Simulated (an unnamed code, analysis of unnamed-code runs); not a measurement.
# AlH3 (R-3c): H_i (6-fold void), q = 0, part 2 of 2

How does the lattice of AlH3 (R-3c) respond to H_i (6-fold void) at charge 0, and which states lie at the filling edge? The model is a cell of 64 host atoms with 1 H put in.

unnamed code; plane-wave PAW DFT, r2SCAN; relaxation and single points of a defect supercell.

So far: Starting point; Geometry, r2SCAN.

### 2. Geometry, r2SCAN (continued)

Level of this step: plane-wave PAW DFT, r2SCAN; relaxation of all atoms of a defect supercell (unnamed code).

Relaxation path (22 of 23):

```tsv
step	energy less that of the first step (eV)	largest force component (eV/Å)
1	0.0000	1.0563
2	-0.6263	0.3436
3	-0.7649	0.2071
4	-0.8128	0.0975
5	-0.8244	0.0439
6	-0.8267	0.0370
7	-0.8403	0.2062
8	-0.8944	0.5778
9	-1.0222	0.6983
10	-0.9485	3.2103
11	-1.1465	0.5582
13	-1.4283	2.1244
14	-1.4074	1.7956
15	-1.5369	0.1471
16	-1.5664	0.1803
17	-1.5961	0.9170
18	-1.6724	0.2596
19	-1.6950	0.3554
20	-1.7360	0.2398
21	-1.7387	0.0556
22	-1.7402	0.0057
23	-1.7402	0.0057
```

Relaxation steps 10, 14 were tried and not accepted.

The atoms that moved most (Å, from the sites as typed, ahead of the random displacement, the mean shift of all atoms taken out):

```tsv
atom	dx	dy	dz	length
H65	-1.259	-0.202	1.125	1.700
H37	0.394	0.202	-0.339	0.557
Al33	-0.075	-0.242	-0.194	0.319
Al18	-0.075	0.242	0.169	0.304
H40	-0.180	-0.135	-0.117	0.253
H32	-0.180	0.135	0.092	0.243
H29	0.151	0.000	-0.012	0.152
H7	0.007	-0.081	-0.060	0.102
```

The largest force component ends at 0.0057 eV/Å, within the tolerance of 0.01 eV/Å. The energy fell by 1.74 eV, counted from the randomly displaced start.

Neighbours of H65 at the end:

```tsv
atom	distance (Å)
H37	0.769
H8	1.997
Al18	2.175
H3	2.204
Al33	2.242
H39	2.246
H52	2.386
H22	2.434
```

Among the atoms that came to bonding distance: H65–H37 0.77 Å (from 1.84).

### 3. Single point

The relaxed structure is kept and the sampling changed to a 2×2×2 shifted mesh. This run also reports how far each state near the gap is spread, and the spin density at the nuclei.

The sampling is now a 2×2×2 shifted mesh.

q0_M1.point/input.yaml reads:

```yaml
crystal:
  checkpoint: "../q0_M1.relax_smeared.run"
  host: checkpoint
basis:
  ecutwfc: 500
  xc_grid: 2
hamiltonian:
  xc: r2scan
kpoints:
  mp_grid: { grid: [2, 2, 2], shift: [0.5, 0.5, 0.5] }
magnetization:
  spin_polarized: true
  initial_magnetization: 1
  spin_locking: { lock_magnetization: hard }
scf:
  occupations: { method: fermi_dirac, width: 0.01 }
  max_iter: 60
output:
  forces: true
  eigenvalues: true
  charged_corrections:
    epsilon: [4.62, 4.62, 4.82]
    static_epsilon: [11.29, 11.29, 13.67]
    defect_position: [0.090567, 0.090567, 0.090567]
  eigenstates: { localisation: true }
  populations: true
  efg: {}
  band_densities: [{ bands: [v1, v1] }, { bands: [c1, c1] }]
  write_density: true
  write_potential: true
  volumetric_format: npy
  elf: true
checkpoint:
  read: "../q0_M1.relax_smeared.run"
  write: "../q0_M1.point.run"
  compress: false
  write_wavefunctions: false
  write_every: 100000
```

Started as:

```console
$ dft run input.yaml --threads 4 --pin off --max-ram 7536MiB --backend cpu --events-out ev --progress --plain --runs-dir out
```

Numbers of over 12 decimals in the logs are rounded to 6 here.

Output:

```text
[...]
crystal.checkpoint: the structure is that of <dir>, a `relax` run, at its step 23: its result, under r2scan at a charge of 0 e; 65 atoms read, 0 with a starting moment; crystal.structure_sha256 for this input is
[...]
Crystal: 65 atoms, lattice volume = 533.723 Å³
Basis set: ecut = 500 eV, 13541 PW (Γ), exchange–correlation on 144×144×144 points (8 copies of the dense FFT grid, shifted against one another)
Bands: 114, of which v1, the nominal top of the filled ones, is band 49 counted from 1 (48 counted from 0)
Symmetry: 1 space group operations
[...]
k-points: 4 of 8 (time reversal used)
[...]
Stability of the state it starts from, as read at its close in the collinear treatment: not read, because the mixer in use, unlike msr1, does not test its closes by its own steps (another_mixer); its run was given moments
Starting moments: Σ|m| = 1 μB on 65 of 65 sites; this step starts from the density that it was given
[...]
SCF iter   9: F=-9429.752640 eV  HF=-9429.752640 eV  |F-HF|=8.79e-9  |Δ(HF+E_count)|=   2.18e-8  Δρ=9.19e-7 (↑8.94e-7 ↓9.19e-7)  dr2=9.66e-9  dr2_τ=1.98e-10  dr2_m=3.91e-11  M=1.000 μB ∫|m|=1.073 μB  ethr=2.25e-11  ⟨swp⟩=6.9  Hψ=2943  notcnv=0
SCF 1 converged in 9 iterations: F = -9429.752640 eV  dr2 = 9.66e-9
[...]
this state was not tested for a lower state beside it, because the mixer in use, unlike msr1, does not test its closes by its own steps (another_mixer; see scf.mixing.algorithm and scf.lower_state_search)
SCF converged after 9 iterations
Magnetization: 1.0000 μB (49.0000 up, 48.0000 down)
Absolute magnetization: 1.0733 μB (∫|ρ↑−ρ↓|, with the PAW one-centre terms)
[...]
Per-site moments (μB) at R_I (Å): [(0.012592, 0.704409), (0.012597, 0.704397), (0.00219565, 0.702655), [... 62 left out ...]
Free energy (F): -9429.752640 eV
[...]
Internal energy: -9429.752640 eV  (E = F + TS)
E sigma→0 (E₀):  -9429.752640 eV
Entropy (-TS):   -0.000000 eV (-0.000 meV/atom)
Fermi energy:    4.775850 (↑ 5.070754, ↓ 2.794340) eV
[...]
--- Forces (eV/Å), atoms counted from 1 ---
  atom   1  Al    -0.01090519     0.00757822    -0.00688520
  atom   2  Al    -0.01001785    -0.00803662     0.00673565
  [... 6 atoms left out ...]
  atom   9  Al    -0.01557102    -0.01374293     0.00512298
  [... 5 atoms left out ...]
  atom  15  H      0.03054758     0.05417014     0.00169766
  atom  16  H      0.06359105     0.00514808    -0.01022837
  atom  17  Al    -0.00598668     0.00852114    -0.00328816
  [... 1 atom left out ...]
  atom  19  H     -0.01876644    -0.06101224     0.00763651
  [... 2 atoms left out ...]
  atom  22  H      0.03141566    -0.05391368    -0.00219882
  [... 13 atoms left out ...]
  atom  36  H     -0.01403913     0.05071711    -0.00138305
  atom  37  H     -0.04106580    -0.05873930     0.07125125
  [... 27 atoms left out ...]
  atom  65  H     -0.04091589     0.05869248    -0.07161785
  max |Σ_I F_I| component: 7.83e-4 eV/Å
--- PAW observables at the nuclei: V_zz in 10²¹ V/m², potentials from the cell's mean, atoms counted from 1 ---
  [... 2 lines on atoms farther from the defect left out ...]
  atom   2  Al V_zz =    +0.652373   η = 0.8076   by run symmetry: allowed
            electrostatic potential = -1223.240414 V   contact ρ = 10064.586656 e/Å³   contact ρ_s (e/Å³): all electrons +1.889750, valence +1.854977
  [... 12 lines on atoms farther from the defect left out ...]
  atom   9  Al V_zz =    -0.678129   η = 0.7248   by run symmetry: allowed
[...]
atom  15  H  V_zz =    +1.238920   η = 0.1879   by run symmetry: allowed
[...]
atom  16  H  V_zz =    +1.118047   η = 0.1769   by run symmetry: allowed
[...]
atom  17  Al V_zz =    +0.194957   η = 0.8935   by run symmetry: allowed
[...]
atom  19  H  V_zz =    +1.261922   η = 0.1487   by run symmetry: allowed
[...]
atom  22  H  V_zz =    +1.238760   η = 0.1879   by run symmetry: allowed
[...]
atom  36  H  V_zz =    +1.237434   η = 0.0977   by run symmetry: allowed
[...]
atom  37  H  V_zz =    +2.543855   η = 0.1031   by run symmetry: allowed
[...]
atom  65  H  V_zz =    +2.543567   η = 0.1032   by run symmetry: allowed
[...]
--- Band table (eV; the first three rows and the last of 8) ---
[...]
[... further k-points left out ...]
--- Löwdin populations: 65 sites ---
  site symbol       q [e]    m [muB]
     0     Al      2.2334     0.0704
     1     Al      2.2333     0.0704
  [... 6 atoms left out ...]
     8     Al      2.2336     0.0643
  [... 5 atoms left out ...]
    14      H      1.2542    -0.0014
    15      H      1.2519    -0.0020
    16     Al      2.2229     0.0644
  [... 1 atom left out ...]
    18      H      1.2495    -0.0018
  [... 2 atoms left out ...]
    21      H      1.2542    -0.0014
  [... 13 atoms left out ...]
    35      H      1.2498    -0.0028
    36      H      0.9320     0.0039
  [... 27 atoms left out ...]
    64      H      0.9319     0.0039
  spilling = 0.009376 (of n_electrons = 97.000000)
--- Band densities, each state counted as filled ---
  window                                       electrons  max residual (eV)  cut levels
  bands: [v1, v1]                    1.000000 + 1.000000             6.0e-5           0
  bands: [c1, c1]                    1.000000 + 1.000000             8.6e-5           0
```

Elapsed: 2.1 min, on 4 threads of Arm Neoverse N1, shared host; peak memory 2.3 GiB.

Reading the cycles: dr2 is the Hartree energy of the density residual (eV), the measure of convergence; HF is the Harris–Foulkes estimate of the energy, which meets the free energy F at convergence.

Under r2SCAN at a 2×2×2 shifted mesh the largest force component on this structure is 0.07 eV/Å.

From eigenstates.tsv, first k-point; energies on the run's zero. The participation number counts the atoms that a state is spread over, of 65; bands count from 0.

```tsv
spin	band	energy (eV)	occupation	participation	largest share on	share
down	42	0.293	1.00	39.8	H8	0.06
down	43	0.335	1.00	46.0	H31	0.04
down	44	0.712	1.00	31.8	H38	0.05
down	45	0.827	1.00	32.1	H56	0.05
down	46	0.838	1.00	24.1	H24	0.08
down	47	0.897	1.00	38.0	H4	0.04
down	48	4.613	0.00	50.0	Al18	0.03
down	49	5.301	0.00	60.8	Al58	0.03
down	50	5.508	0.00	59.5	Al9	0.03
down	51	5.533	0.00	60.1	Al18	0.03
down	52	6.012	0.00	58.5	Al49	0.03
up	43	0.305	1.00	46.4	H31	0.04
up	44	0.691	1.00	32.1	H38	0.05
up	45	0.805	1.00	32.1	H56	0.05
up	46	0.817	1.00	24.1	H24	0.08
up	47	0.876	1.00	38.0	H4	0.04
up	48	4.433	1.00	49.8	Al18	0.03
up	49	5.196	0.00	60.6	Al58	0.03
up	50	5.404	0.00	60.3	Al9	0.03
up	51	5.441	0.00	60.4	Al18	0.03
up	52	5.918	0.00	58.1	Al49	0.03
up	53	6.140	0.00	57.7	Al1	0.03
```

Löwdin populations of the atoms near the centre, and their excess over far atoms of the same element, which can also hold differences between inequivalent host sites (the log counts sites from 0):

```tsv
atom	distance from the centre (Å)	electrons	excess
H37	1.36	0.932	-0.314
H65	1.70	0.932	-0.315
H16	1.77	1.252	0.006
H22	1.81	1.254	0.008
H19	1.82	1.250	0.003
H15	1.83	1.254	0.008
H36	1.88	1.250	0.003
Al2	2.16	2.233	0.010
```

The atoms' spheres hold 0.27 of the 1 μB, none over 0.02 μB.

Contact couplings A = (2/3) μ0 ge μB gN μN ρs / (2S h), for each element's most abundant magnetic isotope:

```tsv
atom	isotope	distance from the centre (Å)	contact spin density (e/Å³)	A (MHz)
Al33	27Al	2.77	1.94	335.4
Al18	27Al	3.38	1.94	335.0
Al2	27Al	2.16	1.89	326.4
Al1	27Al	3.75	1.89	326.3
Al41	27Al	4.83	1.79	309.8
Al26	27Al	4.92	1.79	309.7
Al50	27Al	4.92	1.76	303.3
Al49	27Al	4.83	1.76	303.2
Al17	27Al	2.58	1.70	294.4
Al34	27Al	3.13	1.70	294.4
```

Spin density in the ac plane at fractional y = 0.091, through the centre, with atoms of H within 0.45 Å of it.

Ten even steps from '0' (-0.28 × 1e-2 e/Å³) to '9' (1.08 × 1e-2 e/Å³), each cell a mean:
```
86312221247877531222114788
98521232114778742233311468
78531234312467752124542135
45532234432235653124564212
23332224543223333223566422
22222123444322222222356532
22222212233322222221223432
22222221112222222222111122
22222222221122222222222111
12222223343222222222345432
22222223455432222222357764
42222212467653222221248986
64212221257665322232126998
86312332124666422234202699
87421344312356532245531258
66421245432234432235663224
34321235553222332223575322
22222223454322222222355432
22222212233322222211112332
22222221101222222222100022
22222222221112222222222111
22222222344322222222345542
32222222467643222222357886
63222222368765322221247998
```
Columns run along a (9.4 Å), rows up along c (9.4 Å). Atoms in or near the plane, at fractional coordinates: H at (0.37, 0.19), H at (0.30, 0.45), H at (0.37, 0.70), H at (0.31, 0.94), H at (0.87, 0.19), H at (0.81, 0.44), H at (0.88, 0.69), H at (0.81, 0.94).

ELF in the ac plane at fractional y = 0.091, through the centre, with atoms of H within 0.45 Å of it. It is the smooth field of the valence electrons, not physical close to the nuclei.

Ten even steps from '0' (0.11 × 1e-1) to '9' (9.98 × 1e-1), each cell a mean:
```
68741289998315873128999831
48974149999625998414999961
25886215899722689721599972
12455212366421256631146752
11111124432100112211343210
01210038984100110002787410
00110038999510011002899951
00000017999830000001799994
10000003799961000000289997
20000121368851000001136997
20000477533431000037643454
22100599973123310059997311
57520389997227762138999831
58873159999526986216999962
36886226899623687412699962
13565212466411245311346641
01122124432101111113553210
00100037974100110015997410
00000038999510011005999840
00000017999940000002899982
00000003899961000000389995
10000011269962000001126885
10000377434531000037743443
34200499973112320049997311
```
Columns run along a (9.4 Å), rows up along c (9.4 Å). Atoms in or near the plane, at fractional coordinates: H at (0.37, 0.19), H at (0.30, 0.45), H at (0.37, 0.70), H at (0.31, 0.94), H at (0.87, 0.19), H at (0.81, 0.44), H at (0.88, 0.69), H at (0.81, 0.94).

Electrostatic potential energy in the ac plane at fractional y = 0.091, through the centre, with atoms of H within 0.45 Å of it. With pseudopotentials it is smooth inside the atoms' cores, unlike the true potential.

Ten even steps from '_' (-15 eV) to '@' (7 eV), each cell a mean:
```
..==##@@@@@@%%==__==--____..==##@@@@@@%%==__==--____
__--**%%@@@@%%##::::**--____::**%%@@@@%%##..::++--__
--==**%%%%%%%%##########==--==**%%%%%%%%%%######**==
##**##%%%%%%######%%%%%%########%%%%%%######%%%%%%##
%%%%%%@@@@%%##****##%%@@@@%%%%%%@@@@%%%%##**##%%@@@@
@@@@@@@@@@@@%%##****%%%%@@@@@@@@@@@@@@%%##**##%%%%@@
@@@@@@@@@@@@@@%%++--##%%@@@@@@@@@@@@@@@@%%++--**%%@@
@@@@@@@@@@@@@@@@**__--%%@@@@@@@@@@@@@@@@@@**__..##@@
@@@@@@@@@@@@@@@@%%**++%%@@@@@@@@@@@@@@@@@@%%++==##@@
@@@@@@@@@@@@@@@@%%##**##%%@@@@@@@@@@@@@@@@%%##**##%%
##%%@@@@@@@@@@%%%%**====++##%%@@@@@@@@@@@@%%**====++
==##%%@@@@@@%%******::__..==##%%@@@@@@%%##****--__..
..==##@@@@@@%%::__==--____..++##%%%%%%%%==..====____
__--**%%@@%%%%**..--**--....==##%%%%##%%**..::**--__
--==**%%%%%%%%##########++==++######****##########==
######%%%%%%######%%%%%%%%######%%##**++++##%%%%%%##
%%%%%%@@@@%%%%##**##%%@@@@%%%%%%%%%%##**++**##%%@@@@
@@@@@@@@@@@@%%##**##%%%%@@@@@@@@@@@@%%##****##%%@@@@
@@@@@@@@@@@@@@%%++::**%%@@@@@@@@@@@@@@%%##--::##@@@@
@@@@@@@@@@@@@@@@**__::%%@@@@@@@@@@@@@@@@%%++__--%%@@
@@@@@@@@@@@@@@@@%%++--##@@@@@@@@@@@@@@@@@@%%++++##@@
%%@@@@@@@@@@@@@@%%##**##%%@@@@@@@@@@@@@@@@%%##**##%%
##%%@@@@@@@@@@@@%%**====++##%%@@@@@@@@@@@@%%**==--++
==##%%@@@@@@%%####**::__..--##%%@@@@@@@@####**::__..
```
Columns run along a (9.4 Å; values clipped at the 3rd and 97th percentile), rows up along c (9.4 Å). Atoms in or near the plane, at fractional coordinates: H at (0.37, 0.19), H at (0.30, 0.45), H at (0.37, 0.70), H at (0.31, 0.94), H at (0.87, 0.19), H at (0.81, 0.44), H at (0.88, 0.69), H at (0.81, 0.94).

From the caveats of place-levels on the r2SCAN run of this state at a 2×2×2 shifted mesh, each cut to its opening words:

- charge 0 (1 μB): a band-filling correction moves a carrier to the host's band edge, which changes its energy by -0.650 eV
- charge 0 (1 μB): its sublattices stand up to 0.0122 Å off the host's, which by the two runs' forces adds about -0.01 eV to its energy against the host's, and moves the band [...]
- charge 0 (1 μB): its moments are held at its close (magnetization.spin_locking), by a field of 0.163 eV a Bohr magneton, and its energy and levels are of the state that this [...]
- charge 0 (1 μB): flagged: stability check not made

### 4. What came out

* charge: 0
* total moment: 1.00 μB, locked in the input
* energy gained in the first finished relaxation of this state as set up: 1.74 eV, from the start as set up
* largest displacement from the places given at the start: 1.70 Å
* neighbours of H65: H 0.77, H 2.00, Al 2.18, H 2.20, Al 2.24, H 2.25 Å
* states at the filling edge: highest filled above lowest empty

In words: At charge 0 the cell relaxes by 1.74 eV from its start (a figure that depends in part on that start) in its first finished relaxation; after the last one (r2SCAN) atoms stand up to 1.70 Å from the places given at the start. place-levels (r2SCAN) holds charge 0 at 1 μB, and puts (+1/0) at 3.07 eV (with band filling) above the valence top, with a gap of 3.04 eV. The energy fell by 1.740 eV from the randomly displaced start; against the sites as typed, H65 ends farthest off, by 1.70 Å, once the mean shift is taken out. H65 ends 1.70 Å from where it was put, so the defect's name tells the start alone. Under r2SCAN at a 2×2×2 shifted mesh, the highest filled level lies above the lowest empty one, over k-points or spin channels, under a smearing of 0.01 eV. Under r2SCAN at a 2×2×2 shifted mesh, the place-levels run that reads this state adds a band-filling term of -0.65 eV, which it does where it finds carriers beyond a band edge of the host. Under r2SCAN the spin or a carrier reads as spread out; as far as it is, those hyperfine couplings shrink as the cell grows and aren't those of a centre alone. Limits: the images are only 8.9 Å apart; r2SCAN makes the gap too small and tends to spread out bound carriers.

[Logs are printed without paths, hosts, clocks, repeated set-up lines and the standing remarks that a program may print on its own settings, such as how far it seeks lower states.]

[Hosts, paths, dates, database ids (printed as entryN), source tags and the programs' standing remarks are cut or masked in the printed files.]

[A defect's name tells the site on which it was built; relaxed atoms can leave that site.]

[For some hosts the program warned that the k-mesh of the response run may be too coarse for force constants and the static dielectric constant; such warnings are not shown here.]
